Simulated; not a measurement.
**Gaps and forces of glassy 77ZrO2-23SiO2 (mol %) (90 atoms) up the ladder of functionals**

What does exact exchange change in glassy 77ZrO2-23SiO2 (mol %) (90 atoms)?

Main program and level: unnamed code; Kohn-Sham DFT, PBE, PAW (set soft_2), plane waves.

### 1. Starting point

The cell holds 90 atoms: 23 Zr, 7 Si and 60 O. Cell: a = 10.551 Å, b = 10.551 Å, c = 10.551 Å, α = 90.0°, β = 90.0°, γ = 90.0°. 90 atoms (23 Zr, 7 Si, 60 O) placed at random at 4.39 g/cm³, melted at 4000 K for 10 ps at fixed volume with the Morse and Coulomb pair potential with partial charges (Pedone, Malavasi, Menziani, Cormack and Segre, J. Phys. Chem. B 110, 11780 (2006)). Quenched from 1800 K to 300 K at 50 K/ps and fixed volume, held 10 ps at zero pressure, then minimised at fixed cell.

Before any run, some limits are plain. The quench rate of 50 K/ps is orders of magnitude faster than experiment, which tends to freeze in extra defects. The starting topology of bonds comes from the classical model, and needn't be the one that DFT or experiment would give. Only the Γ point is sampled, in a cell whose shortest periodic width is 11 Å.

### 2. Plane-wave single point

The first run fixes the reference, at a cutoff of 420 eV.

Input file input.yaml:

```yaml
crystal:
  lattice:
    - [10.55091, 0.0, 0.0]
    - [0.0, 10.55091, 0.0]
    - [0.0, 0.0, 10.55091]
  atoms:
    - { symbol: Zr, position: [0.13118, 0.66354, 0.18394] }
    - { symbol: Zr, position: [0.97556, 0.19603, 0.31899] }
    - { symbol: Zr, position: [0.23315, 0.5175, 0.50047] }
    - { symbol: Zr, position: [0.42636, 0.65947, 0.276] }
    - { symbol: Zr, position: [0.08428, 0.99393, 0.11319] }
    - { symbol: Zr, position: [0.62882, 0.6012, 0.51697] }
    - { symbol: Zr, position: [0.38522, 0.61207, 0.75024] }
    - { symbol: Zr, position: [0.94314, 0.35496, 0.62231] }
    - { symbol: Zr, position: [0.92016, 0.70524, 0.61835] }
    - { symbol: Zr, position: [0.926, 0.75113, 0.96933] }
    - { symbol: Zr, position: [0.65593, 0.82485, 0.7471] }
    - { symbol: Zr, position: [0.35701, 0.41466, 0.05486] }
    - { symbol: Zr, position: [0.38985, 0.84276, 0.99173] }
    - { symbol: Zr, position: [0.43137, 0.93201, 0.50764] }
    - { symbol: Zr, position: [0.78988, 0.04459, 0.54339] }
    - { symbol: Zr, position: [0.17408, 0.84174, 0.71388] }
    - { symbol: Zr, position: [0.80497, 0.60629, 0.27901] }
    - { symbol: Zr, position: [0.46668, 0.09961, 0.75035] }
    - { symbol: Zr, position: [0.05918, 0.38815, 0.04067] }
    - { symbol: Zr, position: [0.6045, 0.61162, 0.99124] }
    - { symbol: Zr, position: [0.97094, 0.14815, 0.84169] }
    - { symbol: Zr, position: [0.7715, 0.34798, 0.03784] }
    - { symbol: Zr, position: [0.64023, 0.86093, 0.24968] }
    - { symbol: Si, position: [0.41239, 0.23058, 0.44004] }
    - { symbol: Si, position: [0.22933, 0.3304, 0.77639] }
    - { symbol: Si, position: [0.09398, 0.91946, 0.42972] }
    - { symbol: Si, position: [0.63641, 0.39966, 0.74532] }
    - { symbol: Si, position: [0.68353, 0.31063, 0.35198] }
    - { symbol: Si, position: [0.31128, 0.11881, 0.19457] }
    - { symbol: Si, position: [0.80297, 0.04192, 0.06794] }
    - { symbol: O, position: [0.73876, 0.65347, 0.67999] }
    - { symbol: O, position: [0.97908, 0.03204, 0.44125] }
    - { symbol: O, position: [0.02999, 0.31726, 0.45569] }
    - { symbol: O, position: [0.79624, 0.16072, 0.97371] }
    - { symbol: O, position: [0.62057, 0.0061, 0.66508] }
    - { symbol: O, position: [0.87539, 0.16867, 0.6714] }
    - { symbol: O, position: [0.31317, 0.7056, 0.11774] }
    - { symbol: O, position: [0.51457, 0.72892, 0.84821] }
    - { symbol: O, position: [0.44265, 0.56166, 0.4502] }
    - { symbol: O, position: [0.92854, 0.3252, 0.17066] }
    - { symbol: O, position: [0.42788, 0.1317, 0.55398] }
    - { symbol: O, position: [0.29156, 0.99063, 0.10456] }
    - { symbol: O, position: [0.62149, 0.67608, 0.32236] }
    - { symbol: O, position: [0.39133, 0.12926, 0.32005] }
    - { symbol: O, position: [0.00943, 0.73978, 0.78962] }
    - { symbol: O, position: [0.00737, 0.5804, 0.03264] }
    - { symbol: O, position: [0.26347, 0.68493, 0.61621] }
    - { symbol: O, position: [0.81514, 0.77798, 0.17562] }
    - { symbol: O, position: [0.02302, 0.53448, 0.59908] }
    - { symbol: O, position: [0.53816, 0.77453, 0.58544] }
    - { symbol: O, position: [0.43722, 0.51481, 0.91339] }
    - { symbol: O, position: [0.09073, 0.2836, 0.73446] }
    - { symbol: O, position: [0.67141, 0.44259, 0.89248] }
    - { symbol: O, position: [0.90115, 0.95502, 0.98186] }
    - { symbol: O, position: [0.2114, 0.39259, 0.91823] }
    - { symbol: O, position: [0.82601, 0.8837, 0.65481] }
    - { symbol: O, position: [0.49804, 0.97964, 0.90125] }
    - { symbol: O, position: [0.54245, 0.76777, 0.1017] }
    - { symbol: O, position: [0.30772, 0.33586, 0.44725] }
    - { symbol: O, position: [0.72382, 0.45595, 0.38824] }
    - { symbol: O, position: [0.32213, 0.21969, 0.79532] }
    - { symbol: O, position: [0.75774, 0.40044, 0.6546] }
    - { symbol: O, position: [0.99237, 0.58482, 0.29113] }
    - { symbol: O, position: [0.07451, 0.17044, 0.00795] }
    - { symbol: O, position: [0.35166, 0.23367, 0.11079] }
    - { symbol: O, position: [0.0888, 0.81129, 0.05467] }
    - { symbol: O, position: [0.15521, 0.13208, 0.24322] }
    - { symbol: O, position: [0.19943, 0.46606, 0.15404] }
    - { symbol: O, position: [0.6706, 0.96527, 0.41081] }
    - { symbol: O, position: [0.48991, 0.51646, 0.15147] }
    - { symbol: O, position: [0.24082, 0.64091, 0.34661] }
    - { symbol: O, position: [0.08874, 0.87419, 0.28535] }
    - { symbol: O, position: [0.27611, 0.44787, 0.68943] }
    - { symbol: O, position: [0.79138, 0.21185, 0.41117] }
    - { symbol: O, position: [0.67819, 0.00328, 0.12679] }
    - { symbol: O, position: [0.74279, 0.74218, 0.91368] }
    - { symbol: O, position: [0.90795, 0.06635, 0.18287] }
    - { symbol: O, position: [0.75028, 0.53354, 0.10488] }
    - { symbol: O, position: [0.57748, 0.26374, 0.75971] }
    - { symbol: O, position: [0.67834, 0.29281, 0.20222] }
    - { symbol: O, position: [0.05824, 0.82533, 0.54467] }
    - { symbol: O, position: [0.8124, 0.68764, 0.45755] }
    - { symbol: O, position: [0.55204, 0.2867, 0.41738] }
    - { symbol: O, position: [0.45192, 0.85096, 0.3294] }
    - { symbol: O, position: [0.27717, 0.75054, 0.85622] }
    - { symbol: O, position: [0.92301, 0.34898, 0.90403] }
    - { symbol: O, position: [0.23523, 0.95482, 0.46537] }
    - { symbol: O, position: [0.54107, 0.50295, 0.67781] }
    - { symbol: O, position: [0.35177, 0.9384, 0.69198] }
    - { symbol: O, position: [0.08929, 0.00159, 0.78938] }
kpoints:
  mp_grid: { grid: [1, 1, 1] }
hamiltonian:
  xc: pbe
scf:
  occupations: { method: fixed }
output:
  forces: true
  stress: true
  populations: true
  dos:
    method: { smearing: { sigma: 0.08 } }
    de: 0.1
    projected: { site_lists: { O: [O], Si: [Si], Zr: [Zr] } }
  eigenvalues: true
  write_density: true
  write_potential: true
  volumetric_format: npy
```

Launch:

```console
$ dft run input.yaml --threads 4 --pin off --max-ram 8192MiB --backend cpu --events-out ev --progress --plain --runs-dir out
```

Numbers of over 12 decimals in the logs are rounded to 6 here.

Log:

```text
Engine: dft, x86_64-unknown-linux-gnu
Pseudopotentials: kind: paw
Pseudopotential: Zr, paw, valence charge 12, recommended cutoff 420 eV (normal), Zr.paw
Pseudopotential: Si, paw, valence charge 4, recommended cutoff 420 eV (normal), Si.paw
Pseudopotential: O, paw, valence charge 6, recommended cutoff 420 eV (normal), O.paw
[... 5 lines on functional and potentials left out ...]
Crystal: 90 atoms, lattice volume = 1174.545 Å³
Basis set: ecut = 420 eV, 22983 PW (Γ), exchange–correlation on 144×144×144 points (8 copies of the dense FFT grid, shifted against one another)
Bands: 422, of which v1, the nominal top of the filled ones, is band 332 counted from 1 (331 counted from 0)
Symmetry: 1 space group operations
Space group: P1 (ITA 1), of the structure as read, at distance tolerance 1.1e-4 Å
k-points: 1
[... 7 lines on functional and potentials left out ...]
Initial density: superposition of atomic densities (neutral atoms: chi_scale 0, normalization atom), corrected by the library's trained network
Initial wavefunctions: pseudopotential atomic-orbital guess
Functional: x = pbe(κ = 0.804, μ = 0.219515), c = pbe(β = 0.066725)
SCF iter   1: F=—  HF=-134854.401888 eV  |F-HF|=—  |Δ(HF+E_count)|=         —  Δρ=4.03e-3  dr2=1.68e-1  ethr=1.77e-3  ⟨swp⟩=5.0  Hψ=1413  notcnv=0  defer=87
preconditioner: auto → Resta (q_TF=auto, 2.481 Å⁻¹)  ε∞=3.9  [insulator: Δε(μ)=3.215 eV  Ē_g=15.910 eV  n_scr=304 (ndim 8)  ℏωp=26.9 eV  f_vac=0.086  ε∞_Penn≈3.9]
SCF iter   2: F=—  HF=-134854.378921 eV  |F-HF|=—  |Δ(HF+E_count)|=   2.30e-2  Δρ=2.14e-3  dr2=3.19e-2  ethr=2.52e-5  ⟨swp⟩=2.0  Hψ=819  notcnv=0  defer=88
SCF iter   3: F=—  HF=-134854.379959 eV  |F-HF|=—  |Δ(HF+E_count)|=   1.04e-3  Δρ=9.75e-4  dr2=9.53e-3  ethr=4.80e-6  ⟨swp⟩=2.0  Hψ=534  notcnv=0  defer=88
SCF iter   4: F=—  HF=-134854.381267 eV  |F-HF|=—  |Δ(HF+E_count)|=   1.31e-3  Δρ=2.80e-4  dr2=9.60e-4  ethr=1.44e-6  ⟨swp⟩=2.0  Hψ=534  notcnv=0  defer=88
SCF iter   5: F=—  HF=-134854.381398 eV  |F-HF|=—  |Δ(HF+E_count)|=   1.31e-4  Δρ=1.52e-4  dr2=2.58e-4  ethr=1.45e-7  ⟨swp⟩=2.0  Hψ=577  notcnv=0  defer=84
SCF iter   6: F=—  HF=-134854.381456 eV  |F-HF|=—  |Δ(HF+E_count)|=   5.87e-5  Δρ=5.05e-5  dr2=3.21e-5  ethr=3.88e-8  ⟨swp⟩=2.0  Hψ=576  notcnv=0  defer=82
SCF iter   7: F=—  HF=-134854.383783 eV  |F-HF|=—  |Δ(HF+E_count)|=   2.33e-3  Δρ=3.31e-5  dr2=1.20e-5  ethr=4.83e-9  ⟨swp⟩=2.0  Hψ=747  notcnv=0  defer=83
SCF iter   8: F=—  HF=-134854.383785 eV  |F-HF|=—  |Δ(HF+E_count)|=   2.01e-6  Δρ=9.82e-6  dr2=1.17e-6  ethr=1.81e-9  ⟨swp⟩=2.0  Hψ=577  notcnv=0  defer=83
SCF iter   9: F=—  HF=-134854.383786 eV  |F-HF|=—  |Δ(HF+E_count)|=   1.43e-6  Δρ=5.36e-6  dr2=3.35e-7  ethr=1.76e-10  ⟨swp⟩=2.0  Hψ=581  notcnv=0  defer=83
SCF iter  10: F=-134854.383786 eV  HF=-134854.383786 eV  |F-HF|=6.26e-9  |Δ(HF+E_count)|=   1.21e-7  Δρ=2.27e-6  dr2=5.87e-8  ethr=1.51e-11  ⟨swp⟩=19.0  Hψ=3413  notcnv=0
SCF 1 converged in 10 iterations: F = -134854.383786 eV  dr2 = 5.87e-8
  greatest PAW one-centre occupation: 0.995 electrons in one spin orbital (limit 2), on the Zr atom at site 11 (counted from 0), in its partial waves of l = 0
SCF converged after 10 iterations
Free energy (F): -134854.383786 eV
Harris-Foulkes:  -134854.383786 eV  (|F-HF|=6.26e-9)
Internal energy: -134854.383786 eV  (E = F + TS)
E sigma→0 (E₀):  -134854.383786 eV
Fermi energy:    7.702264 eV
--- Per-component energies (eV) ---
  E_band       = -3754.447315
  E_kinetic    = 18580.603167
  E_local      = -45207.699487  (includes V_loc(G=0)·N_el)
  E_nonlocal   = 4792.019661
  E_hartree    = 16247.993403
  E_xc         = -8583.034760
  E_vxc        = -10432.713336  (∫ρ·V_xc dr)
  E_paw        = -81000.246547  (= ΣΔE_a)
  E_vpaw       = -3982.789464  (= ΣTr[D̂ρ^β])
  E_aug_tail   = 0.149843  (compensation charges beyond the density's cutoff)
  E_ewald      = -39684.169067
  E_smearing   = -0.000000  (= −TS)
  E_closure    = -0.000000  (closes the sum)
  Σ components = -134854.383786   (vs F -134854.383786, Δ=0.00e0)
--- Forces (eV/Å), atoms counted from 1 ---
  atom   1  Zr    -1.39422935    -0.11508216     0.62575918
  atom   2  Zr     0.45691875     1.06975675     0.48914562
  atom   3  Zr     0.47936002     0.15447274    -0.99205963
  atom   4  Zr     0.06668590    -0.37607440     0.05827828
  atom   5  Zr    -1.28387356    -0.06587979    -0.65640662
  atom   6  Zr     0.33893374     0.40467660     0.19019420
  atom   7  Zr     0.42194100     0.74080492     0.18306670
  atom   8  Zr     0.21579266     0.68369603    -1.40721755
  atom   9  Zr    -1.47599464    -0.86767131    -0.71091551
  atom  10  Zr    -0.06613364    -0.83895957    -0.25135171
  atom  11  Zr     0.29424377     0.14340325    -1.04330306
  atom  12  Zr     0.26241648     0.14826040     1.40063848
  atom  13  Zr     0.44511660     0.11429832    -0.71260190
  atom  14  Zr    -0.39326541     0.11101113    -0.22291423
[...]
atom  89  O      0.08083590    -0.16497905    -0.65780915
  atom  90  O     -0.10561031    -0.15587563    -0.11586523
  max |Σ_I F_I| component: 9.85e-5 eV/Å
--- Stress (GPa, compression-positive) ---
        3.123789       1.567106       2.638831
        1.567107       0.864003       0.081837
        2.638831       0.081837       1.936719
  P = ⅓ Tr σ = 1.9748 GPa (19.748 kbar)
--- Band table (eV) ---
  k-point 0: bands = ["-41.2233", "-40.7170", "-40.7094", "-40.6702", [... 406 levels ...], "14.3256", "14.3377", "14.4397", "14.4436", "14.5210", "14.6219", "14.6388", "14.7229", "14.7706", "14.8120", "14.8857", "14.9769"]
--- Löwdin populations: 90 sites ---
  site symbol       q [e]
     0     Zr     10.5587
     1     Zr     10.4639
     2     Zr     10.3761
[...]
89      O      6.6793
  spilling = 0.005991 (of n_electrons = 664.000000)
```

Elapsed: 15 s, on 4 threads of Intel Xeon Platinum 8488C (Sapphire Rapids), shared host; peak memory 1.7 GiB; 53 s of CPU time.

The run gave:

| Item | Value |
| --- | --- |
| free energy | -134854.3838 eV |
| free energy per atom | -1498.3820 eV/atom |
| SCF cycles | 10 |
| pressure | 1.975 GPa |
| r.m.s. force component | 0.759 eV/Å |
| longest force | 3.634 eV/Å |
| Fermi energy | 7.702 eV |
| gap (highest filled to lowest empty level) | 3.197 eV |
| spilling of the projection | 0.005991 |

The r.m.s. force component of 0.76 eV/Å and the pressure of 2.0 GPa set the scale for the differences below.

[end of part 1 of 4]

[Logs are printed without paths, hosts, clocks, repeated set-up lines and the standing remarks that a program may print on its own settings, such as how far it seeks lower states.]

[Hosts, paths, dates, database ids (printed as entryN), source tags and the programs' standing remarks are cut or masked in the printed files.]
